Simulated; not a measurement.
## LiMg (P-6m2): vibrational entropy S against temperature, fitted and tested on a withheld row

System: LiMg (P-6m2), 1 Li and 1 Mg in the cell. Cell as run: a = 3.105, b = 3.105, c = 5.033 Å, angles 90.0, 90.0, 120.0°, 2 atoms. From the study “LiMg (P-6m2): phonons and vibrational spectra”.

Method: DFT PBEsol, scalar-relativistic, plane waves, PAW. Settings shared by all rows: cutoff 420 eV, 15×15×8 k-mesh, 3×3×2 q-mesh, Methfessel-Paxton occupations, smearing width 0.15 eV. The program's warnings: eigensolver not converged. The phonon runs are without spin polarisation, although the cell has an odd electron count. A phonon run warned that its eigensolver left some bands unconverged in a pass. These are harmonic frequencies at zero temperature: anharmonic shifts, linewidths and thermal expansion are left out.

Harmonic thermodynamic functions per atom, from the density of states. Interpolated from a 3×3×2 q mesh.

Computed values, one withheld:

| temperature (K) | vibrational entropy S (J/mol-atom/K) |
| --- | --- |
| 0 | 0.00 |
| 50 | 1.82 |
| 100 | 7.87 |
| 200 | 19.91 |
| 300 | 28.80 |
| 400 | 35.52 |
| 500 | ? |
| 600 | 45.30 |
| 700 | 49.07 |
| 800 | 52.35 |
| 900 | 55.26 |
| 1000 | 57.86 |

Q: Choose a law, fit it, and give the withheld vibrational entropy S (temperature = 500 K).

**Law.** At high temperature the harmonic entropy is S = 3R [ln(T/θ₀) + 1] + b/T², with kθ₀ the geometric mean of ħω, so S − 3R ln T is a straight line in 1/T² (3R = 24.943 J/(mol K), T in K). Only rows from 300 K up are used. In symbols, S − 3R ln T = c0 + c1 (10⁴/T²), with vibrational entropy S in J/mol-atom/K.

**Fit.** Least squares on 7 rows: the means are 0.0371096 for 10⁴/T² and -114.177 for S − 3R ln T; the sums about the means are Sxx = 0.00829651 and Sxy = 0.0795813. So c1 = Sxy/Sxx = 9.5921 and c0 = -114.177 − c1 × 0.0371096 = -114.533.

| temperature (K) | 10⁴/T² | S − 3R ln T | computed | fit | computed − fit |
| --- | --- | --- | --- | --- | --- |
| 300 | 0.11111 | -113.4717 | 28.80 | 28.805 | -0.005 |
| 400 | 0.0625 | -113.9275 | 35.52 | 35.514 | 0.006 |
| 600 | 0.027778 | -114.2612 | 45.30 | 45.295 | 0.005 |
| 700 | 0.020408 | -114.3362 | 49.07 | 49.069 | 0.001 |
| 800 | 0.015625 | -114.3869 | 52.35 | 52.354 | -0.004 |
| 900 | 0.012346 | -114.4149 | 55.26 | 55.260 | 0.000 |
| 1000 | 0.01 | -114.4429 | 57.86 | 57.866 | -0.006 |

The intercept is 3R (1 − ln θ₀), so θ₀ = exp(1 − c0/3R) = 268 K, or 186 cm⁻¹.

**Prediction.** At temperature = 500 K, 10⁴/T² = 0.04, the fit gives S − 3R ln T = -114.1493, so the law predicts 40.864 J/mol-atom/K. The computed value is 40.87 J/mol-atom/K, within one unit of its last digit of the prediction. The row lies between fitted rows, so this is an interpolation.

Run time: 82 s on 4 threads of Arm Neoverse V2, shared host (DFPT phonons, PBEsol, LiMg, 2 atoms, k-mesh 15×15×8, cutoff 420 eV, q-mesh 3×3×2).

[Hosts, paths, dates, database ids (printed as entryN), source tags and the programs' standing remarks are cut or masked in the printed files.]
